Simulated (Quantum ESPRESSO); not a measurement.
# SiC (Moissanite): zone-centre phonons, part 2 of 3

Aim: the zone-centre modes of SiC (Moissanite).

Quantum ESPRESSO 7.5; DFT LDA, scalar-relativistic, plane waves, PseudoDojo norm-conserving pseudopotentials.

So far. Step 2 (A first look): A gap of 2.2 eV opens on this mesh, so the crystal is taken as an insulator; the start stands at -4.5 GPa. Step 4 (Self-consistent run for the response): The cell stands at -0.077 GPa, close enough for phonons. The relaxed cell has a = 3.054, c = 5.012 Å (conventional setting).

### 5. Zone-centre response

At q = 0 one unit cell holds all displacements; symmetry groups them into irreducible representations that are solved one by one. The response to a field gives ε∞ and the Born charges, which polar modes need.

ph.in

```
phonons
&inputph
   prefix = 'x'
   outdir = './tmp'
   fildyn = 'g.dyn'
   tr2_ph = 1.0d-18
   epsil = .true.
/
0.000000000000 0.000000000000 0.000000000000
```

Run with:

```
$ OMP_NUM_THREADS=1 mpirun -n 4 ph.x -nk 4 -in ph.in > ph.out
```

Output:

```text
[banners, grids, parts of the stress and lines that vanish by symmetry left out]
[banner, memory and clock lines left out]
Program PHONON v.7.5

     ./tmp/x.save/

     IMPORTANT: XC functional enforced from input :
     Exchange-correlation= PW
                           (   1   4   0   0   0   0   0)
     Any further DFT definition will be discarded
     Please, verify this is what you really want

     G-vector sticks info

     Reading collected, re-writing distributed wavefunctions in ./tmp/

     Number and degeneracy of irreps per q-point
       N         xq(1)         xq(2)         xq(3)   N irreps
       1   0.000000000   0.000000000   0.000000000       8
        1   1   1   1   2   2   2   2

     Calculation of q =    0.0000000   0.0000000   0.0000000

     phonons

     bravais-lattice index     =            0
     lattice parameter (alat)  =       5.7713  a.u.
     unit-cell volume          =     273.2194 (a.u.)^3
     number of atoms/cell      =            4
     number of atomic types    =            2
     kinetic-energy cut-off    =      82.0000  Ry
     charge density cut-off    =     328.0000  Ry
     convergence threshold     =      1.0E-18
     beta                      =       0.7000
     number of iterations used =            4
     Exchange-correlation= PW
                           (   1   4   0   0   0   0   0)

     celldm(1)=    5.77132  celldm(2)=    0.00000  celldm(3)=    0.00000
     celldm(4)=    0.00000  celldm(5)=    0.00000  celldm(6)=    0.00000

     crystal axes: (cart. coord. in units of alat)
               a(1) = (  1.0000  0.0000  0.0000 )
               a(2) = ( -0.5000  0.8660  0.0000 )
               a(3) = (  0.0000  0.0000  1.6412 )

     reciprocal axes: (cart. coord. in units 2 pi/alat)
               b(1) = (  1.0000  0.5774 -0.0000 )
               b(2) = (  0.0000  1.1547  0.0000 )
               b(3) = (  0.0000 -0.0000  0.6093 )

     Atoms inside the unit cell:

     Cartesian axes

     site n.  atom      mass           positions (alat units)
        1  Si     28.0850   tau(    1) = (   -0.00000    0.57735    0.00754  )
        2  Si     28.0850   tau(    2) = (    0.50000    0.28868    0.82813  )
        3  C      12.0110   tau(    3) = (   -0.00000    0.57735    0.62431  )
        4  C      12.0110   tau(    4) = (    0.50000    0.28868    1.44490  )

     Computing dynamical matrix for
                    q = (   0.0000000   0.0000000   0.0000000 )

     13 Sym.Ops. (with q -> -q+G )

     G cutoff =  276.7350  (  27367 G-vectors)     FFT grid: ( 36, 36, 60)
     number of k points=    48
                       cart. coord. in units 2pi/alat
        k(    1) = (   0.0000000   0.0000000   0.0000000), wk =   0.0041152
        k(    2) = (   0.0000000   0.0000000   0.1015530), wk =   0.0082305
        k(    3) = (   0.0000000   0.0000000   0.2031060), wk =   0.0082305
        [... further k-points left out ...]

     PseudoPot. # 1 for Si read from file:
     ./pseudo/Si.upf
     Pseudo is Norm-conserving + core correction, Zval =  4.0
     Using radial grid of 1510 points,  6 beta functions with:
                l(1) =   0
                l(2) =   0
                l(3) =   1
                l(4) =   1
                l(5) =   2
                l(6) =   2

     PseudoPot. # 2 for C  read from file:
     ./pseudo/C.upf
     Pseudo is Norm-conserving + core correction, Zval =  4.0
     Using radial grid of 1234 points,  4 beta functions with:
                l(1) =   0
                l(2) =   0
                l(3) =   1
                l(4) =   1

     Mode symmetry, C_6v (6mm)  point group:

     Electric field:
     Dielectric constant
     Born effective charges as d Force / d E

     Atomic displacements:
     There are    8 irreducible representations

     Representation     1      1 modes -  To be done

     Representation     2      1 modes -  To be done

     Representation     3      1 modes -  To be done

     Representation     4      1 modes -  To be done

     Representation     5      2 modes -  To be done

     Representation     6      2 modes -  To be done

     Representation     7      2 modes -  To be done

     Representation     8      2 modes -  To be done

     Alpha used in Ewald sum =   2.8000

     Electric Fields Calculation

      iter #   1   av.it.:   7.0
      thresh= 1.000E-02 alpha_mix =  0.700 |ddv_scf|^2 =  7.233E-08

      iter #   2   av.it.:  12.3
      thresh= 2.689E-05 alpha_mix =  0.700 |ddv_scf|^2 =  8.474E-10

      iter #   3   av.it.:  12.7
      thresh= 2.911E-06 alpha_mix =  0.700 |ddv_scf|^2 =  9.578E-11

      iter #   4   av.it.:  12.4
      thresh= 9.787E-07 alpha_mix =  0.700 |ddv_scf|^2 =  1.762E-11

      iter #   5   av.it.:  11.9
      thresh= 4.197E-07 alpha_mix =  0.700 |ddv_scf|^2 =  6.821E-14

      iter #   6   av.it.:  11.8
      thresh= 2.612E-08 alpha_mix =  0.700 |ddv_scf|^2 =  1.605E-15

      iter #   7   av.it.:  11.9
      thresh= 4.007E-09 alpha_mix =  0.700 |ddv_scf|^2 =  1.684E-17

      iter #   8   av.it.:  12.2
      thresh= 4.104E-10 alpha_mix =  0.700 |ddv_scf|^2 =  1.029E-19

     End of electric fields calculation

          Dielectric constant in cartesian axis

          (       6.888962914       0.000000001       0.000000000 )
          (       0.000000001       6.888962916       0.000000000 )
          (       0.000000000       0.000000000       7.192825622 )

          Effective charges (d Force / dE) in cartesian axis without acoustic sum rule applied (asr)

           atom    1  Si    Mean Z*:        2.74880
      Ex  (        2.68170       -0.00000        0.00000 )
      Ey  (       -0.00000        2.68170        0.00000 )
      Ez  (        0.00000       -0.00000        2.88300 )
           atom    2  Si    Mean Z*:        2.74880
      Ex  (        2.68170       -0.00000        0.00000 )
      Ey  (       -0.00000        2.68170        0.00000 )
      Ez  (        0.00000       -0.00000        2.88300 )
           atom    3  C     Mean Z*:       -2.75667
      Ex  (       -2.69361       -0.00000        0.00000 )
      Ey  (       -0.00000       -2.69361        0.00000 )
      Ez  (        0.00000        0.00000       -2.88279 )
           atom    4  C     Mean Z*:       -2.75667
      Ex  (       -2.69361       -0.00000        0.00000 )
      Ey  (       -0.00000       -2.69361        0.00000 )
      Ez  (        0.00000        0.00000       -2.88279 )

          Effective charges Sum: Mean:       -0.01574
             -0.02382       -0.00000        0.00000
             -0.00000       -0.02382       -0.00000
              0.00000        0.00000        0.00042

          Effective charges (d Force / dE) in cartesian axis with asr applied:
           atom    1  Si    Mean Z*:        2.75274
      E*x (        2.68766        0.00000        0.00000 )
      E*y (        0.00000        2.68766       -0.00000 )
      E*z (       -0.00000       -0.00000        2.88289 )
           atom    2  Si    Mean Z*:        2.75274
      E*x (        2.68766        0.00000        0.00000 )
      E*y (        0.00000        2.68766        0.00000 )
      E*z (        0.00000       -0.00000        2.88289 )
           atom    3  C     Mean Z*:       -2.75274
      E*x (       -2.68766       -0.00000       -0.00000 )
      E*y (       -0.00000       -2.68766       -0.00000 )
      E*z (       -0.00000        0.00000       -2.88289 )
           atom    4  C     Mean Z*:       -2.75274
      E*x (       -2.68766       -0.00000       -0.00000 )
      E*y (       -0.00000       -2.68766       -0.00000 )
      E*z (       -0.00000        0.00000       -2.88289 )

     Representation #   1 mode #   1

     Self-consistent Calculation

      iter #   1   av.it.:   6.8
      thresh= 1.000E-02 alpha_mix =  0.700 |ddv_scf|^2 =  5.741E-07

      iter #   2   av.it.:  10.9
      thresh= 7.577E-05 alpha_mix =  0.700 |ddv_scf|^2 =  5.784E-09

      iter #   3   av.it.:  11.3
      thresh= 7.605E-06 alpha_mix =  0.700 |ddv_scf|^2 =  1.997E-10

      iter #   4   av.it.:  11.5
      thresh= 1.413E-06 alpha_mix =  0.700 |ddv_scf|^2 =  4.884E-11

      iter #   5   av.it.:  11.2
      thresh= 6.989E-07 alpha_mix =  0.700 |ddv_scf|^2 =  1.888E-13

      iter #   6   av.it.:  11.1
      thresh= 4.345E-08 alpha_mix =  0.700 |ddv_scf|^2 =  2.811E-15

[...]
End of self-consistent calculation

     Convergence has been achieved

     Representation #   2 mode #   2

     Self-consistent Calculation

[...]
End of self-consistent calculation

     Convergence has been achieved

     Representation #   3 mode #   3

     Self-consistent Calculation

[...]
End of self-consistent calculation

     Convergence has been achieved

     Representation #   4 mode #   4

     Self-consistent Calculation

[...]
End of self-consistent calculation

     Convergence has been achieved

     Representation #   5 modes #   5   6

     Self-consistent Calculation

[...]
End of self-consistent calculation

     Convergence has been achieved

     Representation #   6 modes #   7   8

     Self-consistent Calculation

[...]
End of self-consistent calculation

     Convergence has been achieved

     Representation #   7 modes #   9  10

     Self-consistent Calculation

[...]
End of self-consistent calculation

     Convergence has been achieved

     Representation #   8 modes #  11  12

     Self-consistent Calculation

      iter #   1   av.it.:   7.0
      thresh= 1.000E-02 alpha_mix =  0.700 |ddv_scf|^2 =  1.929E-07

      iter #   2   av.it.:  12.4
      thresh= 4.392E-05 alpha_mix =  0.700 |ddv_scf|^2 =  4.060E-09

      iter #   3   av.it.:  12.5
      thresh= 6.371E-06 alpha_mix =  0.700 |ddv_scf|^2 =  3.649E-11

      iter #   4   av.it.:  12.6
      thresh= 6.041E-07 alpha_mix =  0.700 |ddv_scf|^2 =  1.720E-13

      iter #   5   av.it.:  12.2
      thresh= 4.147E-08 alpha_mix =  0.700 |ddv_scf|^2 =  1.919E-15

      iter #   6   av.it.:  12.5
      thresh= 4.380E-09 alpha_mix =  0.700 |ddv_scf|^2 =  1.921E-17

      iter #   7   av.it.:  12.3
      thresh= 4.383E-10 alpha_mix =  0.700 |ddv_scf|^2 =  1.332E-19

     End of self-consistent calculation

     Convergence has been achieved

     Number of q in the star =    1
     List of q in the star:
          1   0.000000000   0.000000000   0.000000000

          Dielectric constant in cartesian axis

          (       6.888962914       0.000000001       0.000000000 )
          (       0.000000001       6.888962916       0.000000000 )
          (       0.000000000       0.000000000       7.192825622 )

          Effective charges (d Force / dE) in cartesian axis without acoustic sum rule applied (asr)

           atom    1  Si    Mean Z*:        2.74880
      Ex  (        2.68170       -0.00000        0.00000 )
      Ey  (       -0.00000        2.68170        0.00000 )
      Ez  (        0.00000       -0.00000        2.88300 )
           atom    2  Si    Mean Z*:        2.74880
      Ex  (        2.68170       -0.00000        0.00000 )
      Ey  (       -0.00000        2.68170        0.00000 )
      Ez  (        0.00000       -0.00000        2.88300 )
           atom    3  C     Mean Z*:       -2.75667
      Ex  (       -2.69361       -0.00000        0.00000 )
      Ey  (       -0.00000       -2.69361        0.00000 )
      Ez  (        0.00000        0.00000       -2.88279 )
           atom    4  C     Mean Z*:       -2.75667
      Ex  (       -2.69361       -0.00000        0.00000 )
      Ey  (       -0.00000       -2.69361        0.00000 )
      Ez  (        0.00000        0.00000       -2.88279 )

          Effective charges Sum: Mean:       -0.01574
             -0.02382       -0.00000        0.00000
             -0.00000       -0.02382       -0.00000
              0.00000        0.00000        0.00042

          Effective charges (d Force / dE) in cartesian axis with asr applied:
           atom    1  Si    Mean Z*:        2.75274
      E*x (        2.68766        0.00000        0.00000 )
      E*y (        0.00000        2.68766       -0.00000 )
      E*z (       -0.00000       -0.00000        2.88289 )
           atom    2  Si    Mean Z*:        2.75274
      E*x (        2.68766        0.00000        0.00000 )
      E*y (        0.00000        2.68766        0.00000 )
      E*z (        0.00000       -0.00000        2.88289 )
           atom    3  C     Mean Z*:       -2.75274
      E*x (       -2.68766       -0.00000       -0.00000 )
      E*y (       -0.00000       -2.68766       -0.00000 )
      E*z (       -0.00000        0.00000       -2.88289 )
           atom    4  C     Mean Z*:       -2.75274
      E*x (       -2.68766       -0.00000       -0.00000 )
      E*y (       -0.00000       -2.68766       -0.00000 )
      E*z (       -0.00000        0.00000       -2.88289 )

     Diagonalizing the dynamical matrix

     q = (    0.000000000   0.000000000   0.000000000 )

 **************************************************************************
     freq (    1) =      -0.026800 [THz] =      -0.893958 [cm-1]
     freq (    2) =      -0.026223 [THz] =      -0.874693 [cm-1]
     freq (    3) =      -0.026223 [THz] =      -0.874693 [cm-1]
     freq (    4) =       7.763897 [THz] =     258.975733 [cm-1]
     freq (    5) =       7.763897 [THz] =     258.975733 [cm-1]
     freq (    6) =      17.958440 [THz] =     599.029076 [cm-1]
     freq (    7) =      23.034427 [THz] =     768.345779 [cm-1]
     freq (    8) =      23.034427 [THz] =     768.345779 [cm-1]
     freq (    9) =      23.130138 [THz] =     771.538345 [cm-1]
     freq (   10) =      24.030547 [THz] =     801.572770 [cm-1]
     freq (   11) =      24.030547 [THz] =     801.572770 [cm-1]
     freq (   12) =      25.277682 [THz] =     843.172702 [cm-1]
 **************************************************************************

     Mode symmetry, C_6v (6mm)  point group:

     freq (   1-   1) =         -0.9  [cm-1]   --> A_1             I+R
     freq (   2-   3) =         -0.9  [cm-1]   --> E_1             I+R
     freq (   4-   5) =        259.0  [cm-1]   --> E_2             R
     freq (   6-   6) =        599.0  [cm-1]   --> B_1
     freq (   7-   8) =        768.3  [cm-1]   --> E_2             R
     freq (   9-   9) =        771.5  [cm-1]   --> A_1             I+R
     freq (  10-  11) =        801.6  [cm-1]   --> E_1             I+R
     freq (  12-  12) =        843.2  [cm-1]   --> B_1
```

Run time: 2.6 min. Hardware: 4 MPI ranks of Intel Xeon Platinum 8488C (Sapphire Rapids), shared host.

Numbers from this step:

```yaml
miss_of_the_charge_sum_rule: 0.02382 e
largest_acoustic_frequency_at_the_zone_centre_before_the_sum_rule: -0.89 cm⁻¹
highest_optical_zone_centre_mode_no_lo_to_term: 843.2 cm⁻¹
lowest_optical_zone_centre_mode: 259.0 cm⁻¹
mean_high_frequency_dielectric_constant: 6.990
largest_born_charge_in_size_third_of_the_trace: 2.757 e
```

Born charge (rows field, columns displacement), before the sum rule (e), principal values of the symmetric part by kind of site:

```
atom  atoms with these values    low  middle   high   mean
 Si1                        2   2.68    2.68   2.88   2.75
  C3                        2  -2.88   -2.69  -2.69  -2.76
```

In full for C3:

```
-2.69  0.00  0.00
 0.00 -2.69  0.00
 0.00  0.00 -2.88
```

High-frequency dielectric tensor:

```
6.89 0.00 0.00
0.00 6.89 0.00
0.00 0.00 7.19
```

The acoustic modes at Γ come out as far as 0.9 cm⁻¹ from zero, where they should vanish, a small numerical error; the Born charges miss their sum rule by 0.024 e, which is fair.

### 6. Zone-centre analysis

A rigid shift of the crystal must cost nothing, but grids and finite bases break this; the acoustic sum rule is imposed before the matrix is diagonalised again. With Born charges the intensities follow, and the static dielectric tensor.

dynmat.in

```
&input
   fildyn = 'g.dyn'
   asr = 'crystal'
   fileig = 'dynmat.eig'
   lperm = .true.
/
```

Run with:

```
$ dynmat.x -in dynmat.in > dynmat.out
```

Output:

```text
[banner, memory and clock lines left out]
Program DYNMAT v.7.5

     Reading Dynamical Matrix from file g.dyn
     ...Force constants read
     ...epsilon and Z* read
     Acoustic Sum Rule: || Z*(ASR) - Z*(orig)|| =    1.684637E-02
     Acoustic Sum Rule: ||dyn(ASR) - dyn(orig)||=    3.197843E-06
     A direction for q was not specified:TO-LO splitting will be absent

     Polarizability (A^3 units)
     multiply by 0.333695 for Clausius-Mossotti correction
        18.973344    0.000000    0.000000
         0.000000   18.973344    0.000000
         0.000000    0.000000   19.952344

     IR activities are in (D/A)^2/amu units

# mode   [cm-1]    [THz]      IR
    1     -0.00   -0.0000    0.0000
    2     -0.00   -0.0000    0.0000
    3      0.00    0.0000    0.0000
    4    258.98    7.7639    0.0000
    5    258.98    7.7639    0.0000
    6    599.03   17.9584    0.0000
    7    768.35   23.0344    0.0000
    8    768.35   23.0344    0.0000
    9    771.54   23.1302   45.5830
   10    801.57   24.0306   39.6181
   11    801.57   24.0306   39.6181
   12    843.17   25.2777    0.0000

Electronic dielectric permittivity tensor (relative, adimensional)
         6.888963    0.000000    0.000000
         0.000000    6.888963    0.000000
         0.000000    0.000000    7.192826

 ... with zone-center polar mode contributions
        10.137186    0.000000    0.000000
         0.000000   10.137186    0.000000
         0.000000    0.000000   11.226734

[end of the log left out, with the tail of the file of modes that dynmat.x writes under the same name]
```

The job ended after 0.62 s (1 thread).

Numbers from this step:

| Quantity | Value |
| --- | --- |
| mean static dielectric constant | 10.50 |

Unit eigenvectors of the mass-weighted matrix after the sum rule; no LO-TO term. Modes at Γ, with each element's share of the kinetic energy:

```
mode  frequency (cm⁻¹)  symmetry  Si %  C %
   1               0.0  acoustic    70   30
   2               0.0  acoustic    70   30
   3               0.0  acoustic    70   30
   4             259.0        E2    74   26
   5             259.0        E2    74   26
   6             599.0        B1   100    0
   7             768.4        E2    26   74
   8             768.4        E2    26   74
   9             771.5        A1    30   70
  10             801.6        E1    30   70
  11             801.6        E1    30   70
  12             843.2        B1     0  100
```

Displacements in mode 5 (259.0 cm⁻¹), the largest set to 1:
```
Si1 -0.20  1.00  0.00
Si2  0.20 -1.00  0.00
C3   0.18 -0.91  0.00
C4  -0.18  0.91  0.00
```

Displacements in mode 12 (843.2 cm⁻¹), the largest set to 1:
```
Si1  0.00  0.00  0.01
Si2  0.00  0.00 -0.01
C3   0.00  0.00  1.00
C4   0.00  0.00 -1.00
```

Degenerate modes summed, no LO-TO term. Lines of the infrared spectrum (strongest = 100):

```
position (cm⁻¹)  lines merged  label  IR intensity, relative
            259             2     E2                     0.0
            599             1     B1                     0.0
            768             2     E2                     0.0
            772             1     A1                      58
            802             2     E1                     100
            843             1     B1                     0.0
```

Static dielectric tensor (ions relaxed, fixed cell):

```
10.14  0.00  0.00
 0.00 10.14  0.00
 0.00  0.00 11.23
```

The rule moves no optical mode by more than 0.1 cm⁻¹.

(Part 2 of 3 ends here.)

[Host names and launcher messages were left out of these logs when they were recorded.]

[Logs are printed without paths, hosts, clocks, repeated set-up lines and the standing remarks that a program may print on its own settings, such as how far it seeks lower states.]

[Hosts, paths, dates, database ids (printed as entryN), source tags and the programs' standing remarks are cut or masked in the printed files.]
